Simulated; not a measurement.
# MgF2 (P4_2/mnm): V_F-H, q = 0, part 2 of 2

One charge state (0) of a complex in MgF2 (P4_2/mnm), run in a cell of 72 host atoms with 1 F taken out and 1 H put in.

Plane-wave PAW DFT, PBEsol; relaxation and single points of a defect supercell.

So far: The starting structure; Relaxing the atoms, PBEsol.

### Step 2. Relaxing the atoms, PBEsol (continued)

Level of this step: plane-wave PAW DFT, PBEsol; relaxation of all atoms of a defect supercell; PAW set soft_1.

Relaxation path (22 of 31):

| step | energy less that of the first step (eV) | largest force component (eV/Å) |
| --- | --- | --- |
| 1 | 0.0000 | 2.5932 |
| 2 | -1.0447 | 1.8379 |
| 4 | -2.0394 | 0.1758 |
| 5 | -2.0956 | 0.1648 |
| 7 | -2.2086 | 0.1940 |
| 8 | -2.2944 | 0.2642 |
| 10 | -2.6711 | 0.3364 |
| 11 | -2.8415 | 0.2915 |
| 12 | -2.8972 | 0.2606 |
| 14 | -2.9332 | 0.0610 |
| 15 | -2.9443 | 0.0717 |
| 17 | -2.9846 | 0.1156 |
| 18 | -3.0240 | 0.0860 |
| 20 | -3.0660 | 0.0334 |
| 21 | -3.0770 | 0.0289 |
| 22 | -3.0831 | 0.0727 |
| 24 | -3.1061 | 0.0516 |
| 25 | -3.1225 | 0.0503 |
| 27 | -3.1428 | 0.0538 |
| 28 | -3.1434 | 0.0575 |
| 30 | -3.1472 | 0.0086 |
| 31 | -3.1473 | 0.0120 |

The atoms that moved most (Å, from the sites as typed, ahead of the random displacement, the mean shift of all atoms taken out):

| atom | dx | dy | dz | length |
| --- | --- | --- | --- | --- |
| H72 | -1.197 | -1.098 | -3.152 | 3.545 |
| F22 | 0.215 | 0.192 | 0.032 | 0.291 |
| F6 | -0.184 | -0.165 | 0.051 | 0.252 |
| F64 | 0.064 | -0.003 | 0.059 | 0.087 |
| F44 | -0.039 | 0.039 | 0.065 | 0.086 |
| F33 | 0.018 | 0.023 | 0.078 | 0.083 |
| F58 | 0.072 | -0.007 | 0.027 | 0.077 |
| F11 | 0.039 | -0.009 | 0.058 | 0.071 |

The largest force component ends at 0.0120 eV/Å, within the tolerance of 0.02 eV/Å. The energy fell by 3.15 eV, counted from the randomly displaced start.

Neighbours of the ideal centre at the end:

| atom | distance (Å) |
| --- | --- |
| Mg61 | 1.981 |
| Mg25 | 1.996 |
| Mg67 | 2.039 |
| F47 | 2.550 |
| F9 | 2.782 |
| F28 | 2.794 |
| F27 | 2.821 |
| F34 | 2.823 |
| F15 | 2.823 |
| F64 | 2.843 |
| F32 | 2.853 |
| F70 | 2.867 |

Neighbours of the added atoms: H72: F6 1.94, F22 1.95, F23 2.22 Å.

### Step 3. Levels and charges at this geometry

Defect states can disperse in a cell of this size, so the energy is taken again at a 2×2×2 shifted mesh, on the relaxed structure. This run also reports how far each state near the gap is spread, and the spin density at the nuclei.

The sampling is now a 2×2×2 shifted mesh.

The input, q0_M2.point/input.yaml:

```yaml
crystal:
  checkpoint: "../q0_M2.relax.run"
  host: checkpoint
basis:
  ecutwfc: 420
  xc_grid: 2
hamiltonian:
  xc: pbesol
  pseudopotentials: { kind: paw, paw: { folder: soft_1 }, xc_functional: pbe }
kpoints:
  mp_grid: { grid: [2, 2, 2], shift: [0.5, 0.5, 0.5] }
magnetization:
  spin_polarized: true
  initial_magnetization: 2
  spin_locking: { lock_magnetization: hard }
scf:
  occupations: { method: fermi_dirac, width: 0.01 }
  max_iter: 60
output:
  forces: true
  eigenvalues: true
  charged_corrections:
    epsilon: [2.03, 2.03, 2.06]
    static_epsilon: [5.73, 5.73, 4.84]
    defect_position: [0.401731, 0.598269, 0.5]
  eigenstates: { localisation: true }
  populations: true
  efg: {}
  band_densities: [{ bands: [v1, v1] }, { bands: [c1, c1] }]
  write_density: true
  write_potential: true
  volumetric_format: npy
checkpoint:
  read: "../q0_M2.relax.run"
  write: "../q0_M2.point.run"
  compress: false
  write_wavefunctions: false
  write_every: 100000
```

Run with:

```sh
dft run input.yaml --threads 4 --pin off --max-ram 7536MiB --backend cpu --events-out ev --progress --plain --runs-dir out
```

Numbers of over 12 decimals in the logs are rounded to 6 here.

Log:

```text
[...]
crystal.checkpoint: the structure is that of <dir>, a `relax` run, at its step 31: its result, under pbesol at a charge of 0 e; 72 atoms read, 0 with a starting moment; crystal.structure_sha256 for this input is
[...]
Crystal: 72 atoms, lattice volume = 791.292 Å³
Basis set: ecut = 420 eV, 15483 PW (Γ), exchange–correlation on 128×128×128 points (8 copies of the dense FFT grid, shifted against one another)
Bands: 358, of which v1, the nominal top of the filled ones, is band 285 counted from 1 (284 counted from 0)
Symmetry: 1 space group operations
[...]
k-points: 4 of 8 (time reversal used)
[...]
Stability of the state it starts from, as read at its close in the collinear treatment: not read negative (Ritz values of 1 − χ₀K, real part plus size of imaginary part, from 0.94 to 1.0, by its mixing steps under no symmetry); [...]
Starting moments: Σ|m| = 2 μB on 72 of 72 sites; this step starts from the density that it was given
[...]
iter 1 solved again at ethr=2.99e-8 eV; its pass at ethr=3.10e-3 eV (dr2=1.71e-4 eV) is discarded
[...]
SCF iter   5: F=-83638.944770 eV  HF=-83638.944770 eV  |F-HF|=2.47e-10  |Δ(HF+E_count)|=  9.75e-10  Δρ=1.98e-7 (↑1.98e-7 ↓1.95e-7)  dr2=7.53e-10  dr2_m=1.78e-11  M=2.000 μB ∫|m|=2.035 μB  ethr=1.99e-12  ⟨swp⟩=7.0  Hψ=14555  notcnv=0
SCF 1 converged in 5 iterations: F = -83638.944770 eV  dr2 = 7.53e-10
[...]
SCF converged after 5 iterations
Magnetization: 2.0000 μB (286.0000 up, 284.0000 down)
Absolute magnetization: 2.0323 μB (∫|ρ↑−ρ↓|, with the PAW one-centre terms)
[...]
Per-site moments (μB) at R_I (Å): [(0.000902389, 0.819546), (3.7996182893746555e-5, 0.817879), (0.026632, 0.825386), [... 69 left out ...]
Free energy (F): -83638.944770 eV
[...]
Internal energy: -83638.944770 eV  (E = F + TS)
E sigma→0 (E₀):  -83638.944770 eV
Fermi energy:    7.612422 (↑ 8.593541, ↓ 4.977617) eV
[...]
--- Forces (eV/Å), atoms counted from 1 ---
  atom   1  Mg    -0.00640835     0.00347500     0.00111861
  atom   2  Mg    -0.00139317     0.00203680    -0.00219491
  [... 6 atoms left out ...]
  atom   9  F      0.00082527    -0.00225939    -0.00803916
  [... 5 atoms left out ...]
  atom  15  F     -0.00074964    -0.00369985     0.00175842
  [... 9 atoms left out ...]
  atom  25  Mg     0.00677904    -0.00274472     0.00614302
  [... 1 atom left out ...]
  atom  27  F     -0.00244073     0.00066976    -0.00264152
  atom  28  F     -0.00260446    -0.00138818    -0.01125919
  [... 5 atoms left out ...]
  atom  34  F     -0.00313970     0.00232487     0.00158907
  [... 12 atoms left out ...]
  atom  47  F      0.00464543    -0.00505193    -0.00282641
  [... 13 atoms left out ...]
  atom  61  Mg     0.00018515     0.00411086     0.00581335
  [... 2 atoms left out ...]
  atom  64  F      0.00316985     0.00109364    -0.00324638
  [... 2 atoms left out ...]
  atom  67  Mg    -0.00137102     0.00352683    -0.00567535
  [... 5 atoms left out ...]
  max |Σ_I F_I| component: 3.31e-6 eV/Å
--- PAW observables at the nuclei: V_zz in 10²¹ V/m², potentials from the cell's mean, atoms counted from 1 ---
  [... 16 lines on atoms farther from the defect left out ...]
  atom   9  F  V_zz =    -4.926024   η = 0.4216   by run symmetry: allowed
            electrostatic potential = -735.410981 V   contact ρ = 3115.210022 e/Å³   contact ρ_s (e/Å³): all electrons +0.521588, valence +0.591974
  [... 10 lines on atoms farther from the defect left out ...]
  atom  15  F  V_zz =    -5.007757   η = 0.3627   by run symmetry: allowed
[...]
atom  25  Mg V_zz =    -0.951862   η = 0.6018   by run symmetry: allowed
[...]
atom  27  F  V_zz =    -5.006996   η = 0.3495   by run symmetry: allowed
[...]
atom  28  F  V_zz =    -4.766232   η = 0.3925   by run symmetry: allowed
[...]
atom  34  F  V_zz =    -4.876604   η = 0.3388   by run symmetry: allowed
[...]
atom  47  F  V_zz =    -5.452150   η = 0.5100   by run symmetry: allowed
[...]
atom  61  Mg V_zz =    +1.084896   η = 0.3798   by run symmetry: allowed
[...]
atom  64  F  V_zz =    -4.946253   η = 0.3499   by run symmetry: allowed
[...]
atom  67  Mg V_zz =    +1.095534   η = 0.0935   by run symmetry: allowed
[...]
--- Band table (eV; the first three rows and the last of 8) ---
[...]
[... further k-points left out ...]
--- Löwdin populations: 72 sites ---
  site symbol       q [e]    m [muB]
     0     Mg      8.3529     0.0077
     1     Mg      8.3444     0.0003
  [... 6 atoms left out ...]
     8      F      7.7707     0.0226
  [... 5 atoms left out ...]
    14      F      7.7788     0.0090
  [... 9 atoms left out ...]
    24     Mg      8.5092     0.1971
  [... 1 atom left out ...]
    26      F      7.7777     0.0094
    27      F      7.7706     0.0231
  [... 5 atoms left out ...]
    33      F      7.7784     0.0095
  [... 12 atoms left out ...]
    46      F      7.7789     0.0184
  [... 13 atoms left out ...]
    60     Mg      8.4970     0.1817
  [... 2 atoms left out ...]
    63      F      7.7789     0.0092
  [... 2 atoms left out ...]
    66     Mg      8.4976     0.1830
  [... 5 atoms left out ...]
  spilling = 0.004777 (of n_electrons = 570.000000)
--- Band densities, each state counted as filled ---
  window                                       electrons  max residual (eV)  cut levels
  bands: [v1, v1]                    1.000000 + 1.000000             6.3e-5           0
  bands: [c1, c1]                    1.000000 + 1.000000             6.4e-5           0
```

It took 3.4 min on 4 threads of Arm Neoverse V1, shared host; peak memory 5.2 GiB.

Under PBEsol at a 2×2×2 shifted mesh the largest force component on this structure is 0.01 eV/Å.

From eigenstates.tsv, first k-point; energies on the run's zero. The participation number counts the atoms that a state is spread over, of 72; bands count from 0.

| spin | band | energy (eV) | occupation | participation | largest share on | share |
| --- | --- | --- | --- | --- | --- | --- |
| down | 278 | 1.749 | 1.00 | 36.1 | F38 | 0.06 |
| down | 279 | 1.768 | 1.00 | 33.1 | F58 | 0.05 |
| down | 280 | 1.800 | 1.00 | 30.1 | F71 | 0.07 |
| down | 281 | 1.830 | 1.00 | 29.3 | F63 | 0.06 |
| down | 282 | 1.839 | 1.00 | 30.7 | F11 | 0.06 |
| down | 283 | 2.025 | 1.00 | 45.1 | F45 | 0.03 |
| down | 284 | 7.931 | 0.00 | 3.8 | H72 | 0.49 |
| down | 285 | 8.917 | 0.00 | 13.1 | Mg67 | 0.15 |
| down | 286 | 10.146 | 0.00 | 61.1 | Mg67 | 0.03 |
| down | 287 | 10.772 | 0.00 | 58.5 | Mg25 | 0.03 |
| down | 288 | 10.951 | 0.00 | 61.0 | F33 | 0.03 |
| up | 280 | 1.787 | 1.00 | 27.5 | F71 | 0.07 |
| up | 281 | 1.823 | 1.00 | 28.8 | F40 | 0.06 |
| up | 282 | 1.831 | 1.00 | 29.3 | F11 | 0.06 |
| up | 283 | 2.014 | 1.00 | 43.3 | F45 | 0.03 |
| up | 284 | 5.368 | 1.00 | 2.7 | H72 | 0.58 |
| up | 285 | 7.294 | 1.00 | 7.7 | Mg25 | 0.20 |
| up | 286 | 9.932 | 0.00 | 66.1 | F51 | 0.02 |
| up | 287 | 10.689 | 0.00 | 53.6 | Mg25 | 0.05 |
| up | 288 | 10.796 | 0.00 | 51.0 | F33 | 0.04 |
| up | 289 | 11.380 | 0.00 | 49.6 | F51 | 0.04 |
| up | 290 | 11.613 | 0.00 | 39.1 | Mg67 | 0.08 |

Under PBEsol at the first k-point of a 2×2×2 shifted mesh, the highest filled state is spin up, spread over 8 of 72 atoms, and the lowest empty one, 0.64 eV above it, is spin down, spread over 4 of 72 atoms.

Löwdin populations of the atoms near the centre, and their excess over far atoms of the same element, which can also hold differences between inequivalent host sites (the log counts sites from 0):

| atom | distance from the centre (Å) | electrons | excess |
| --- | --- | --- | --- |
| Mg61 | 1.98 | 8.497 | 0.152 |
| Mg25 | 2.00 | 8.509 | 0.164 |
| Mg67 | 2.04 | 8.498 | 0.152 |
| F47 | 2.55 | 7.779 | 0.005 |
| F9 | 2.78 | 7.771 | -0.003 |
| F28 | 2.79 | 7.771 | -0.003 |
| F27 | 2.82 | 7.778 | 0.004 |
| F34 | 2.82 | 7.778 | 0.005 |

The largest moments in the atoms' spheres: H72 0.57, F22 0.07, F6 0.06, F23 0.03, F28 0.03, F3 0.03 μB.

Isotropic hyperfine couplings from the contact spin densities (Fermi contact term with core polarisation, no dipolar part), the largest:

| atom | isotope | distance from the centre (Å) | contact spin density (e/Å³) | A (MHz) |
| --- | --- | --- | --- | --- |
| H72 | 1H | 3.56 | 2.00 | 663.7 |
| F22 | 19F | 3.04 | 0.894 | 278.8 |
| F6 | 19F | 4.69 | 0.778 | 242.6 |
| F47 | 19F | 2.55 | 0.607 | 189.2 |
| F9 | 19F | 2.78 | 0.522 | 162.6 |
| F28 | 19F | 2.79 | 0.501 | 156.3 |
| F23 | 19F | 5.16 | 0.382 | 119.1 |
| F3 | 19F | 5.14 | 0.379 | 118.3 |
| F70 | 19F | 2.87 | 0.326 | 101.7 |
| F15 | 19F | 2.82 | 0.322 | 100.4 |

Spin density in the ab plane at fractional z = 0.500, through the centre, with atoms of Mg and F within 0.45 Å of it.

Values in units of 1e-2 e/Å³, 13 rows by 16 columns, each cell a mean:
```
0.0 0.0 0.0 0.0 0.0 0.0 0.0 0.0 0.0 0.1 0.1 0.0 0.0 0.0 0.0 0.0
0.0 0.2 0.2 0.0 0.0 0.1 0.1 0.1 0.1 0.8 0.1 0.0 0.0 0.0 0.0 0.0
0.0 0.0 0.0 0.4 0.5 0.6 1.0 0.7 0.3 0.1 0.0 0.0 0.0 0.0 0.0 0.0
0.0 0.0 0.1 0.5 0.3 3.6 4.3 2.9 1.5 0.5 0.1 0.0 0.0 0.0 0.0 0.0
0.0 0.0 0.2 0.8 3.4 7.0 8.1 6.5 3.5 1.1 0.2 0.0 0.0 0.0 0.1 0.0
0.0 0.0 0.1 0.8 2.8 5.8 8.4 8.1 4.4 1.2 0.2 0.0 0.0 0.0 0.1 0.1
0.0 0.0 0.1 0.3 1.2 2.9 4.6 4.3 1.6 0.7 0.1 0.0 0.0 0.0 0.0 0.0
0.0 0.4 0.5 0.1 0.3 0.7 1.1 0.8 0.7 5.3 0.5 0.1 0.0 0.0 0.0 0.0
0.0 0.0 0.0 0.0 0.1 0.1 0.2 0.1 0.0 0.2 0.5 0.2 0.0 0.0 0.0 0.0
0.0 0.0 0.0 0.0 0.0 0.0 0.0 0.0 0.0 0.1 0.1 0.0 0.0 0.0 0.0 0.0
0.0 0.0 0.0 0.0 0.0 0.0 0.0 0.0 0.0 0.0 0.0 0.0 0.0 0.0 0.0 0.0
0.0 0.0 0.0 0.0 0.0 0.0 0.2 0.0 0.0 0.0 0.0 0.0 0.0 0.0 0.0 0.0
0.0 0.0 0.0 0.0 0.0 0.0 0.0 0.0 0.0 0.0 0.0 0.0 0.0 0.0 0.0 0.0
```
Columns run along a (9.3 Å), rows up along b (9.3 Å). Atoms in or near the plane, at fractional coordinates: Mg at (0.25, 0.25), F at (0.40, 0.10), F at (0.10, 0.40), Mg at (0.25, 0.75), F at (0.10, 0.90), Mg at (0.75, 0.25), F at (0.90, 0.10), F at (0.60, 0.40), Mg at (0.75, 0.75), F at (0.90, 0.60), F at (0.60, 0.90).

Electrostatic potential energy in the ab plane at fractional z = 0.500, through the centre, with atoms of Mg and F within 0.45 Å of it. With pseudopotentials it is smooth inside the atoms' cores, unlike the true potential.

Ten even steps from '_' (-59 eV) to '@' (11 eV), each cell a mean:
```
@@%%**##@@@@@@@@@@@@@@@@@@@@%%**##@@@@@@@@@@@@@@@@@@
@@++::--**@@@@@@@@@@@@@@@@@@++::--**@@@@@@@@@@@@@@@@
@@++::--**@@@@@@@@@@@@@@@@@@++::--**@@@@@@@@@@@@@@@@
@@%%****%%%%####%%@@@@@@@@@@%%****%%%%####%%@@@@@@@@
@@@@@@@@%%==..::**%%@@@@@@@@@@@@@@%%==..::**%%@@@@@@
@@@@@@@@##..____--%%@@@@@@@@@@@@@@##..____--%%@@@@@@
@@@@@@@@##::____++%%@@@@@@@@@@@@@@##--____++%%@@@@@@
@@@@@@@@%%##++**%%@@@@@@@@@@@@@@@@%%##++**%%%%##%%@@
@@@@@@@@@@@@%%%%@@@@@@@@@@@@@@@@@@@@@@%%%%%%++--==##
@@@@@@@@@@@@@@@@@@@@@@@@@@@@@@@@@@@@@@@@@@@@==::::**
@@@@@@@@@@@@@@@@@@@@@@@@@@@@@@@@@@@@@@@@@@@@##==++%%
@@@@@@@@@@@@@@@@@@@@@@@@@@@@@@@@@@@@@@@@@@@@@@@@@@@@
@@%%**##@@@@@@@@@@@@@@@@@@@@%%**##@@@@@@@@@@@@@@@@@@
@@++----##@@@@@@@@@@@@@@@@@@++::--##@@@@@@@@@@@@@@@@
@@++::--**@@@@@@@@@@@@@@@@@@++::--**@@@@@@@@@@@@@@@@
@@%%++**%%%%####%%@@@@@@@@@@%%****%%%%####%%@@@@@@@@
@@@@@@@@%%==..::**%%@@@@@@@@@@@@@@%%==..::**%%@@@@@@
@@@@@@@@##..____--%%@@@@@@@@@@@@@@##..____==%%@@@@@@
@@@@@@@@%%--____==%%@@@@@@@@@@@@@@##::____++%%@@@@@@
@@@@@@@@%%##++**%%%%##%%@@@@@@@@@@%%##++**%%%%##%%@@
@@@@@@@@@@@@%%@@%%++--==##@@@@@@@@@@@@%%%%%%++--==##
@@@@@@@@@@@@@@@@%%==::::**@@@@@@@@@@@@@@@@%%==::::**
@@@@@@@@@@@@@@@@@@##==++%%@@@@@@@@@@@@@@@@@@##==++%%
@@@@@@@@@@@@@@@@@@@@@@@@@@@@@@@@@@@@@@@@@@@@@@@@@@@@
```
Columns run along a (9.3 Å; values clipped at the 3rd and 97th percentile), rows up along b (9.3 Å). Atoms in or near the plane, at fractional coordinates: Mg at (0.25, 0.25), F at (0.40, 0.10), F at (0.10, 0.40), Mg at (0.25, 0.75), F at (0.10, 0.90), Mg at (0.75, 0.25), F at (0.90, 0.10), F at (0.60, 0.40), Mg at (0.75, 0.75), F at (0.90, 0.60), F at (0.60, 0.90).

Valence density in the ab plane at fractional z = 0.500, through the centre, with atoms of Mg and F within 0.45 Å of it. It is the smooth field of the valence electrons, not physical close to the nuclei.

Values in e/Å³, 13 rows by 16 columns, each cell a mean:
```
 1  5  2  0  0  0  0  0  1  5  3  0  0  0  0  0
 1  7  4  0  0  0  0  0  1  7  4  0  0  0  0  0
 0  0  0  4  8  0  0  0  0  0  0  4  8  0  0  0
 0  0  0  6 11  1  0  0  0  0  0  6 11  1  0  0
 0  0  0  0  0  0  0  0  0  0  0  0  0  1  6  2
 0  0  0  0  0  0  0  0  0  0  0  0  0  1  7  3
 0  1  1  0  0  0  0  0  0  1  1  0  0  0  0  0
 1  9  4  0  0  0  0  0  1  9  4  0  0  0  0  0
 0  2  1  1  1  0  0  0  0  2  1  1  1  0  0  0
 0  0  0  8 16  1  0  0  0  0  0  9 15  1  0  0
 0  0  0  1  2  1  1  1  0  0  0  1  2  1  1  1
 0  0  0  0  0  2  9  4  0  0  0  0  0  2 10  3
 0  0  0  0  0  0  2  1  0  0  0  0  0  0  2  1
```
Columns run along a (9.3 Å), rows up along b (9.3 Å). Atoms in or near the plane, at fractional coordinates: Mg at (0.25, 0.25), F at (0.40, 0.10), F at (0.10, 0.40), Mg at (0.25, 0.75), F at (0.10, 0.90), Mg at (0.75, 0.25), F at (0.90, 0.10), F at (0.60, 0.40), Mg at (0.75, 0.75), F at (0.90, 0.60), F at (0.60, 0.90).

From the caveats of place-levels on the PBEsol run of this state at a 2×2×2 shifted mesh, each cut to its opening words:

- charge 0 (2 μB): its alignment with the host at atomic sites is doubtful: a part of the defect, H at [0.2510, 0.5015, 0.1571], stands 3.56 Å off the defect's place or the [...]
- charge 0 (2 μB): its displacements don't fall off away from the defect: farther atoms stand 0.025 Å off the host's places
- charge 0 (2 μB): flagged: stability check not made

### Step 4. What came out

| Quantity | Value |
| --- | --- |
| charge | 0 |
| total moment | 2.00 μB, locked in the input |
| energy over the lowest state of this charge, uncorrected | 4.71 eV |
| energy gained in the first finished relaxation of this state as set up | 3.15 eV, from the start as set up |
| largest displacement from the places given at the start | 3.55 Å |
| atoms nearest to the centre | Mg 1.98, Mg 2.00, Mg 2.04, F 2.55, F 2.78, F 2.79, F 2.82, F 2.82, F 2.82, F 2.84, F 2.85 Å |
| highest filled state at the first k-point | spin up, spread over 8 of 72 atoms |
| lowest empty state at the first k-point | 0.64 eV above it, spin down, spread over 4 of 72 atoms |
| largest contact hyperfine coupling | 664 MHz (1H, H72) |

What this shows: At charge 0 the cell relaxes by 3.15 eV from its start (a figure that depends in part on that start) in its first finished relaxation; after the last one (PBEsol) atoms stand up to 3.55 Å from the places given at the start; at the first k-point the highest filled state is spread over 8 of 72 atoms and the lowest empty one lies 0.64 eV above it. place-levels (PBEsol) holds charge 0 at 0 μB (lowest) and 2 μB (4.71 eV over the lowest), and puts (+1/0) at 1.39 eV above the valence top, with a gap of 6.89 eV. Another run of this charge, with another spin or start, lies 4.71 eV lower under PBEsol at a 2×2×2 shifted mesh, so this is not the ground state. The energy fell by 3.147 eV from the randomly displaced start; against the sites as typed, H72 ends farthest off, by 3.55 Å, once the mean shift is taken out. Limits: PBEsol makes the gap too small and tends to spread out bound carriers.

[Logs are printed without paths, hosts, clocks, repeated set-up lines and the standing remarks that a program may print on its own settings, such as how far it seeks lower states.]

[Hosts, paths, dates, database ids (printed as entryN), source tags and the programs' standing remarks are cut or masked in the printed files.]

[A defect's name tells the site on which it was built; relaxed atoms can leave that site.]

[For some hosts the program warned that the k-mesh of the response run may be too coarse for force constants and the static dielectric constant; such warnings are not shown here.]
